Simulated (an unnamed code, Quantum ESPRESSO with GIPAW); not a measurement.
**Solid-state NMR of YOF by GIPAW**

The task is to compute the NMR parameters of YOF site by site.

**The experiment.** The 89Y shift is 125.6 ppm against aqueous Y3+, in “Recent progress in solid-state NMR of spin-½ low-γ nuclei applied to inorganic materials” (Recent progress in solid-state NMR of spin-½ low-γ nuclei applied to inorganic materials, 2023), quoting earlier work.

Program: Quantum ESPRESSO with GIPAW 8.0dev (patched build). Level of theory: DFT, PBEsol, plane-wave PAW (pslibrary 1.0.0 recipes), scalar-relativistic, GIPAW; a patched development version of the program. Results are calculated unless marked as measured.

### Step 1. Set-up

The structure is trigonal, space group R-3m (No. 166). The conventional cell has a = 3.774 Å, b = 3.774 Å, c = 18.823 Å, α = 90.00°, β = 90.00°, γ = 120.00°. Nearest to Y lie 4 O at 2.25 Å and 4 F at 2.42 Å. Nearest to F lie 4 Y at 2.42 Å. O has 4 Y at 2.25 Å nearest. Farther neighbours and most contacts between anions are not listed.

The cell is an entry of the Crystallography Open Database.

This structure had its atoms and cell relaxed beforehand (DFT, PBEsol, plane-wave PAW, default files (PAW set soft_2), scalar-relativistic, the unnamed code), starting from the database entry, since shieldings follow bond lengths closely.

### Step 2. Self-consistent run

GIPAW is a response on top of the ground state, so the wavefunctions come first. Their errors pass straight into the induced current, hence the tight threshold. No empty states are asked for: the response is solved without them. The mesh has a spacing of 0.40 Å⁻¹ at most. The PAW files were made with ld1.x from the pslibrary 1.0.0 recipes, with GIPAW reconstruction switched on (the recipe of F slightly mended, as the packaged one fails to give a sound file).

The input, scf.in:

```
&control
  calculation = 'scf'
  prefix = 'x'
  outdir = './tmp/'
  pseudo_dir = './'
/
&system
  ibrav = 0
  nat = 6
  ntyp = 3
  ecutwfc = 55
  ecutrho = 330
  nbnd = 24
/
&electrons
  conv_thr = 1.0d-10
  mixing_beta = 0.7
  electron_maxstep = 100
/
ATOMIC_SPECIES
  Y 88.906 Y.pbesol-spn-kjpaw_psl.1.0.0-gipaw.UPF
  F 18.998 F.pbesol-n-kjpaw_psl.1.0.0-gipaw.UPF
  O 15.999 O.pbesol-n-kjpaw_psl.1.0.0-gipaw.UPF
CELL_PARAMETERS angstrom
  1.88689037 1.08939666 6.27418420
  -1.88689037 1.08939666 6.27418420
  0.00000000 -2.17879332 6.27418420
ATOMIC_POSITIONS crystal
  Y 0.75874431 0.75874431 0.75874431
  Y 0.24125569 0.24125569 0.24125569
  F 0.63012080 0.63012080 0.63012080
  F 0.36987920 0.36987920 0.36987920
  O 0.87845454 0.87845454 0.87845454
  O 0.12154546 0.12154546 0.12154546
K_POINTS automatic
  5 5 5 0 0 0
```

Command:

```
$ mpirun -np 4 pw.x -nk 4 -in scf.in > scf.out
```

The program printed:

```text
using ibrav=0 with symmetry is DISCOURAGED, use correct ibrav instead

     bravais-lattice index     =            0
     lattice parameter (alat)  =      12.5510  a.u.
     unit-cell volume          =     522.2011 (a.u.)^3
     number of atoms/cell      =            6
     number of atomic types    =            3
     number of electrons       =        48.00
     number of Kohn-Sham states=           24
     kinetic-energy cutoff     =      55.0000  Ry
     charge density cutoff     =     330.0000  Ry
     scf convergence threshold =      1.0E-10
     mixing beta               =       0.7000
     number of iterations used =            8  plain     mixing
     Exchange-correlation= SLA-PW-PSX-PSC
                           (   1   4  10   8   0   0   0)
[...]
Y                11.00    88.90600     Y ( 1.00)
     F                 7.00    18.99800     F ( 1.00)
     O                 6.00    15.99900     O ( 1.00)

     12 Sym. Ops., with inversion, found
[...]
number of k points=    19
[...]
Dense  grid:    52923 G-vectors     FFT dimensions: (  75,  75,  75)

     Smooth grid:    28747 G-vectors     FFT dimensions: (  60,  60,  60)

     Check: negative core charge=   -0.000004

     Initial potential from superposition of free atoms

     starting charge      47.9925, renormalised to      48.0000
     Starting wfcs are   42 randomized atomic wfcs

     Self-consistent Calculation

     iteration #  1     ecut=    55.00 Ry     beta= 0.70
     Davidson diagonalization with overlap
     ethr =  1.00E-02,  avg # of iterations =  1.0

     total energy              =    -757.38490768 Ry
     estimated scf accuracy    <       1.52146898 Ry

     iteration #  2     ecut=    55.00 Ry     beta= 0.70
     Davidson diagonalization with overlap
     ethr =  3.17E-03,  avg # of iterations =  5.0

     total energy              =    -757.84603034 Ry
     estimated scf accuracy    <       2.13411884 Ry

     iteration #  3     ecut=    55.00 Ry     beta= 0.70
     Davidson diagonalization with overlap
     ethr =  3.17E-03,  avg # of iterations =  5.6

     total energy              =    -758.11981661 Ry
     estimated scf accuracy    <       0.07085799 Ry

[...]
total energy              =    -758.19538382 Ry
[...]
iteration # 21     ecut=    55.00 Ry     beta= 0.70
     Davidson diagonalization with overlap
     ethr =  9.70E-12,  avg # of iterations =  3.1

     total energy              =    -758.19538382 Ry
     estimated scf accuracy    <          3.9E-10 Ry

     iteration # 22     ecut=    55.00 Ry     beta= 0.70
     Davidson diagonalization with overlap
     ethr =  8.14E-13,  avg # of iterations =  5.8

     End of self-consistent calculation
     [one-electron energies left out]

!    total energy              =    -758.19538382 Ry
     total all-electron energy =    -14233.134679 Ry
     estimated scf accuracy    <          5.6E-11 Ry

     The total energy is the sum of the following terms:
     one-electron contribution =     -72.52884276 Ry
     hartree contribution      =      67.71639231 Ry
     xc contribution           =     -69.66296704 Ry
     ewald contribution        =    -249.74305260 Ry
     one-center paw contrib.   =    -433.97691373 Ry

     convergence has been achieved in  22 iterations
[...]
JOB DONE.
```

Hardware: 4 MPI ranks of Arm Neoverse N1, shared host.

It converged in 22 cycles to an estimated accuracy of 6e-11 Ry, on 19 irreducible k-points.

### Step 3. GIPAW: job nmr

A uniform field breaks periodicity, so gipaw.x applies it as a wave of small q and takes the limit. It solves for the first-order states, builds the induced current and gets the field at each nucleus by Biot–Savart; the PAW spheres add what the smooth waves miss near the nuclei. pawproj makes the reconstruction use the PAW data sets' own projectors.

The input, nmr.in:

```
&inputgipaw
  job = 'nmr'
  prefix = 'x'
  tmp_dir = './tmp/'
  restart_mode = 'from_scratch'
  verbosity = 'low'
  q_gipaw = 0.01
  spline_ps = .true.
  conv_threshold = 1.0d-11
  use_nmr_macroscopic_shape = .false.
  pawproj(1) = .true.
  pawproj(2) = .true.
  pawproj(3) = .true.
/
```

Command:

```
$ mpirun -np 4 gipaw.x -in nmr.in > nmr.out
```

The program printed:

```text
[banner, memory and clock lines left out]
[a note of our patched build left out]

     Parallelizing q-star over 1 images

     IMPORTANT: XC functional enforced from input :
     Exchange-correlation= PBESOL
                           (   1   4  10   8   0   0   0)
     Any further DFT definition will be discarded
     Please, verify this is what you really want

     Check: negative core charge=   -0.000004
[...]
projs nearly linearly dependent: l=0  n1,n2= 1, 2  s=  0.99281050
[...]
WARNING: some symmetry operations do not permute x, y and z, so the susceptibility and the shape term are
     wrong: all shieldings move alike (in wurtzite BN nosym gave 13 and 6 ppm more at 3 and 6 points an axis).
     Run pw.x with nosym, and raise the mesh until the susceptibility stays

     alpha_pv=     78.8130 eV

     spline_ps is .false., expect some extrapolation errors

     q-space interpolation up to    66.00 Rydberg

     GIPAW job: nmr
     NMR macroscopic correction: no
[...]
Computing the magnetic susceptibility     isolve=0    ethr=  0.1000E-10
     Starting from scratch
     k-point #    1 of    19      pool #  1
[...]
End of magnetic susceptibility calculation

     f-sum rule (1st term):
           -47.8052         -0.0000          0.0000
            -0.0000        -47.8052         -0.0000
            -0.0000          0.0000        -47.8101

     f-sum rule (2nd term):
            -1.1405          0.0000          0.0000
            -0.0000         -1.1405         -0.0000
            -0.0000          0.0000         -1.1356

     f-sum rule (should be   -48.9390):
           -48.9457         -0.0000          0.0000
            -0.0000        -48.9457         -0.0000
            -0.0000          0.0000        -48.9457

[... susceptibilities left out ...]
     Contributions to the NMR chemical shifts: -------------------------------

     Macroscopic shape contribution in ppm:                    0.00
             0.0000          0.0000          0.0000
             0.0000          0.0000          0.0000
             0.0000          0.0000          0.0000

     Core contribution in ppm:

     Atom  1  Y   pos: (  0.000000 -0.000000  2.150270)  core sigma:        3553.05
     Atom  2  Y   pos: (  0.000000 -0.000000  0.683715)  core sigma:        3553.05
     Atom  3  F   pos: (  0.000000  0.000000  1.785753)  core sigma:         305.83
     Atom  4  F   pos: ( -0.000000  0.000000  1.048232)  core sigma:         305.83
     Atom  5  O   pos: (  0.000000 -0.000000  2.489527)  core sigma:         270.50
     Atom  6  O   pos: ( -0.000000  0.000000  0.344458)  core sigma:         270.50

     Bare contribution in ppm:

     Atom  1  Y   pos: (  0.000000 -0.000000  2.150270)  bare sigma:          63.22
[...]
Atom  2  Y   pos: (  0.000000 -0.000000  0.683715)  bare sigma:          63.22
[...]
Atom  3  F   pos: (  0.000000  0.000000  1.785753)  bare sigma:          72.70
[...]
Atom  4  F   pos: ( -0.000000  0.000000  1.048232)  bare sigma:          72.70
[...]
Atom  5  O   pos: (  0.000000 -0.000000  2.489527)  bare sigma:         -65.77
[...]
Atom  6  O   pos: ( -0.000000  0.000000  0.344458)  bare sigma:         -65.77
[...]
Diamagnetic contribution in ppm:

     Atom  1  Y   pos: (  0.000000 -0.000000  2.150270)  dia sigma:         -28.22
[...]
Atom  2  Y   pos: (  0.000000 -0.000000  0.683715)  dia sigma:         -28.22
[...]
Atom  3  F   pos: (  0.000000  0.000000  1.785753)  dia sigma:          43.22
[...]
Atom  4  F   pos: ( -0.000000  0.000000  1.048232)  dia sigma:          43.22
[...]
Atom  5  O   pos: (  0.000000 -0.000000  2.489527)  dia sigma:          17.60
[...]
Atom  6  O   pos: ( -0.000000  0.000000  0.344458)  dia sigma:          17.60
[...]
Paramagnetic contribution in ppm:

     Atom  1  Y   pos: (  0.000000 -0.000000  2.150270)  para sigma:       -2030.09
[...]
Atom  2  Y   pos: (  0.000000 -0.000000  0.683715)  para sigma:       -2030.09
[...]
Atom  3  F   pos: (  0.000000  0.000000  1.785753)  para sigma:          85.98
[...]
Atom  4  F   pos: ( -0.000000  0.000000  1.048232)  para sigma:          85.98
[...]
Atom  5  O   pos: (  0.000000 -0.000000  2.489527)  para sigma:        -212.83
[...]
Atom  6  O   pos: ( -0.000000  0.000000  0.344458)  para sigma:        -212.83
[...]
Paramagnetic US occ-occ contribution in ppm:

     Atom  1  Y   pos: (  0.000000 -0.000000  2.150270)  para_oo sigma:          -8.10
[...]
Atom  2  Y   pos: (  0.000000 -0.000000  0.683715)  para_oo sigma:          -8.10
[...]
Atom  3  F   pos: (  0.000000  0.000000  1.785753)  para_oo sigma:           0.02
[...]
Atom  4  F   pos: ( -0.000000  0.000000  1.048232)  para_oo sigma:           0.02
[...]
Atom  5  O   pos: (  0.000000 -0.000000  2.489527)  para_oo sigma:           0.50
[...]
Atom  6  O   pos: ( -0.000000  0.000000  0.344458)  para_oo sigma:           0.50
[...]
Paramagnetic US L_R Q_R contribution in ppm:

     Atom  1  Y   pos: (  0.000000 -0.000000  2.150270)  para_lq sigma:         926.99
[...]
Atom  2  Y   pos: (  0.000000 -0.000000  0.683715)  para_lq sigma:         926.99
[...]
Atom  3  F   pos: (  0.000000  0.000000  1.785753)  para_lq sigma:        -307.68
[...]
Atom  4  F   pos: ( -0.000000  0.000000  1.048232)  para_lq sigma:        -307.68
[...]
Atom  5  O   pos: (  0.000000 -0.000000  2.489527)  para_lq sigma:        -214.82
[...]
Atom  6  O   pos: ( -0.000000  0.000000  0.344458)  para_lq sigma:        -214.82
[...]
Total NMR chemical shifts in ppm: ---------------------------------------
     (adopting the Simpson convention for anisotropy and asymmetry)-----------

     Atom  1  Y   pos: (  0.000000 -0.000000  2.150270)  Total sigma:        2476.85
          2549.6087         -0.0000          0.0000
            -0.0000       2549.6087          0.0000
             0.0000          0.0000       2331.3419

     Y       1    anisotropy:   -218.27    eta:    0.0000
[...]
Atom  2  Y   pos: (  0.000000 -0.000000  0.683715)  Total sigma:        2476.85
[... its tensor is left out ...]
     Atom  3  F   pos: (  0.000000  0.000000  1.785753)  Total sigma:         200.07
           173.2868         -0.0000          0.0000
            -0.0000        173.2868         -0.0000
             0.0000         -0.0000        253.6316

     F       3    anisotropy:     80.34    eta:    0.0000
[...]
Atom  4  F   pos: ( -0.000000  0.000000  1.048232)  Total sigma:         200.07
[... its tensor is left out ...]
     Atom  5  O   pos: (  0.000000 -0.000000  2.489527)  Total sigma:        -204.81
          -171.5358         -0.0000          0.0000
             0.0000       -171.5358         -0.0000
            -0.0000         -0.0000       -271.3699

     O       5    anisotropy:    -99.83    eta:    0.0000
[...]
Atom  6  O   pos: ( -0.000000  0.000000  0.344458)  Total sigma:        -204.81
[... its tensor is left out ...]
```

Hardware: 4 MPI ranks.

The f-sum rule is met to 0.0067 of 48.9 (0.01 %). Converged shieldings require that this miss be small, but a small miss does not prove them. gipaw.x warns that with these symmetry operations the susceptibility and the shape term are unreliable; the other terms are not touched.

From the symmetric part of each tensor, with principal values σ11 ≤ σ22 ≤ σ33: σ_iso is their mean, the span is σ33 − σ11 and the skew 3(σ_iso − σ22)/span. (gipaw.x prints an anisotropy in another convention.)

```csv
site,atom no.,atoms in cell,σ_iso (ppm),span (ppm),skew
Y,1,2,2476.9,218.3,-1.00
F,3,2,200.1,80.3,1.00
O,5,2,-204.8,99.8,-1.00
```

The macroscopic shape term is switched off. For a spherical sample the valence susceptibility of this run would add about 7 ppm to every site, a rough estimate, since the susceptibility converges slowly and lacks part of the PAW terms, above all in hexagonal and trigonal cells. Differences within the crystal don't depend on it, but shieldings of different compounds can't be compared to better than a few ppm without it.

An axis of order three or more runs through Y, F and O, so two principal values coincide and the skew is ±1. In this run the largest span among the lighter atoms is that of O (site symmetry 3m), with principal values -271.4, -171.5 and -171.5 ppm.

How the isotropic values are made up (ppm). The core part is that of the free atom's core; bare is the current of the smooth valence states; the last two are what the PAW spheres add to the diamagnetic and the paramagnetic current:

```csv
site,core,bare,"reconstruction, dia","reconstruction, para"
Y,3553.1,63.2,-28.2,-1111.2
F,305.8,72.7,43.2,-221.7
O,270.5,-65.8,17.6,-427.1
```

### Step 4. Electric field gradients

17O has a quadrupole moment, which couples to the field gradient and broadens the lines. The gradient is a property of the ground-state density and needs no response; it is taken from a second code that counts the whole PAW charge. C_Q = eQV_zz/h, with Q = -0.02558 barn for 17O.

This step: DFT, PBEsol, plane-wave PAW, default files (PAW set soft_2), scalar-relativistic, field gradients (unnamed code), on the same atoms.

The input, input.yaml:

```yaml
crystal:
  lattice:
    - [1.8868903663, 1.0893966609, 6.2741842012]
    - [-1.8868903663, 1.0893966609, 6.2741842012]
    - [0.0, -2.1787933218, 6.2741842012]
  atoms:
    - { symbol: "Y", position: [0.7587443104, 0.7587443104, 0.7587443104] }
    - { symbol: "Y", position: [0.2412556896, 0.2412556896, 0.2412556896] }
    - { symbol: F, position: [0.6301208024, 0.6301208024, 0.6301208024] }
    - { symbol: F, position: [0.3698791976, 0.3698791976, 0.3698791976] }
    - { symbol: O, position: [0.8784545413, 0.8784545413, 0.8784545413] }
    - { symbol: O, position: [0.1215454587, 0.1215454587, 0.1215454587] }
kpoints:
  mp_grid: { grid: [5, 5, 5] }
scf:
  occupations: { method: fixed }
hamiltonian:
  xc: pbesol
output:
  forces: false
  stress: false
  efg: { quadrupole_moments_barn: { O: -0.02558 } }
```

Command:

```
$ dft run input.yaml --threads 4 --pin off --max-ram 8192MiB --backend cpu --events-out ev --progress --plain --runs-dir out
```

The program printed:

```text
[... set-up, SCF cycles and energies left out ...]
--- PAW observables at the nuclei: V_zz in 10²¹ V/m², potentials from the cell's mean, atoms counted from 1 ---
  atom   1  Y  V_zz =    +1.609737   η = 0.0000   by run symmetry: allowed
  atom   2  Y  V_zz =    +1.609737   η = 0.0000   by run symmetry: allowed
  atom   3  F  V_zz =    +1.108619   η = 0.0000   by run symmetry: allowed
  atom   4  F  V_zz =    +1.108619   η = 0.0000   by run symmetry: allowed
  atom   5  O  V_zz =    -0.568295   η = 0.0000   by run symmetry: allowed   C_q = +0.3515 MHz
  atom   6  O  V_zz =    -0.568295   η = 0.0000   by run symmetry: allowed   C_q = +0.3515 MHz
[the lines on potentials at the nuclei are left out]
```

The job ended after 2 s (4 threads; peak memory 0.4 GiB).

gipaw.x (job efg) gives them too; on PAW files it lacks the augmentation charge of neighbouring atoms. V_zz in 10²¹ V/m²:

| site | unnamed code | gipaw.x | η_Q, first | η_Q, second |
| --- | --- | --- | --- | --- |
| Y | 1.610 | 1.643 | 0.00 | 0.00 |
| F | 1.109 | 0.835 | 0.00 | 0.00 |
| O | -0.568 | -0.321 | 0.00 | 0.00 |

Among gradients over 0.05 the ratio is farthest from one on O, by 44 %; the first column is used below.

Among nuclei of half-integer spin the second-order effect is largest for 17O on O (spin 5/2, C_Q 0.35 MHz): at 9.4 T it moves the centre of gravity of the MAS line by -0.25 ppm from δ_iso, and by a quarter of that at twice the field, by δ_Q = −(3/40)(C_Q/ν0)²(1 + η²/3)[I(I+1) − 3/4]/[I²(2I−1)²] × 10⁶ ppm with ν0 = 54.3 MHz.

[end of part 1 of 2]

[Banner, clock, file and message-heading lines were taken out of the pw.x and gipaw.x logs.]

[Logs are printed without paths, hosts, clocks, repeated set-up lines and the standing remarks that a program may print on its own settings, such as how far it seeks lower states.]

[Hosts, paths, dates, database ids (printed as entryN), source tags and the programs' standing remarks are cut or masked in the printed files.]

[Where no reference line passes its bar on scatter, no shift is given, so a measured shift of this compound may stand uncompared.]
